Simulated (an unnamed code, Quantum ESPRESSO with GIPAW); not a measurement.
# From a shielding tensor to span, skew and asymmetry: 35Cl in BaHCl

A GIPAW calculation (PBEsol, plane-wave PAW, Quantum ESPRESSO with GIPAW in a patched development version; no macroscopic shape term) gives this shielding tensor, in ppm and Cartesian axes, for one Cl site of BaHCl (atom 3; bound to Ba5; site symmetry 4mm):

```
    801.54        0.00        0.00
      0.00      801.54        0.00
      0.00        0.00      690.22
```

The cell is the P4/nmm form of a database entry, atoms relaxed, static and at 0 K, with no spin-orbit coupling beside its heavy atoms.

To turn shieldings into shifts, lines fitted to measured solids are used. 35Cl: δ = (909.6 − σ) / 1.084, zero at aqueous Cl-, fitted to 5 measured values, from AlCl3, CuCl, KCl, LiCl and NaCl, with a scatter of 4.3 ppm r.m.s., with σ taken with the shape term of a sphere (8.4 ppm here). Kinds of site that fitted badly were split off after the misses were seen, so the scatter is that of the points kept.

**Task.** Find the isotropic shielding, the principal values, span and skew, and the reduced anisotropy and asymmetry, and turn them into shifts.

1. The isotropic value is a third of the trace: (801.54 + 801.54 + 690.22) / 3 = 764.4 ppm.

2. Line positions depend to first order on the symmetric part alone, (σ + σᵀ)/2, which here differs from the tensor by rounding at most. Less the isotropic value it is

```
     37.11        0.00        0.00
      0.00       37.11        0.00
      0.00        0.00      -74.21
```

3. For this traceless matrix D, let p = tr(D²)/6 = 1377 and q = det(D)/2 = -51092. With φ = arccos(q / p^(3/2)) / 3 = 60.00°, the eigenvalues are 2√p cos(φ + 120°·m): 37.1, 37.1 and -74.2. So σ11 = 690.2, σ22 = 801.5 and σ33 = 801.5 ppm.

4. Span Ω = σ33 − σ11 = 111.3 ppm. Skew κ = 3(σ_iso − σ22)/Ω = -1.00.

5. In the Haeberlen order, zz is the value farthest from σ_iso (690.2), yy the nearest (801.5). The reduced anisotropy is σ_zz − σ_iso = -74.2 ppm and η = (σ_yy − σ_xx)/(σ_zz − σ_iso) = 0.00. η = 0 and κ = ±1 follow from the axis through the site.

6. On the shift scale δ = (909.6 − σ − 8.4) / 1.084: δ_iso = 126.2 ppm, δ11 = 194.7, δ22 = 92.0, δ33 = 92.0 ppm. From the shielding alone, a static powder pattern of a rigid site has its edges at δ11 and δ33 and its peak at δ22; the quadrupolar coupling of this nucleus reshapes it and can swamp it. The line's scatter, 4.3 ppm, is the least error to expect on δ_iso. The slope was fitted to isotropic values, so its use on principal values is an assumption. The sphere's term is a rough estimate taken as isotropic; its anisotropy can move the principal values by a few ppm, most in hexagonal and trigonal cells, where this build's susceptibility is unreliable.

Wall times in the study that this comes from, which may hold more runs than are used here (PBEsol, BaHCl, 6 atoms, k-mesh 5×5×3, cutoff 55 Ry), all on 4 MPI ranks of Arm Neoverse V1, shared host:

| program | run | wall time |
| --- | --- | --- |
| Quantum ESPRESSO's pw.x | SCF | 28 s |
| Quantum ESPRESSO's gipaw.x | NMR shieldings | 2.9 min |

Each time is that of one step. Some steps read the files of earlier runs, which need not all be listed here.

[Banner, clock, file and message-heading lines were taken out of the pw.x and gipaw.x logs.]

[Logs are printed without paths, hosts, clocks, repeated set-up lines and the standing remarks that a program may print on its own settings, such as how far it seeks lower states.]

[Hosts, paths, dates, database ids (printed as entryN), source tags and the programs' standing remarks are cut or masked in the printed files.]

[This study's Quantum ESPRESSO runs used a patched development version (8.0dev).]
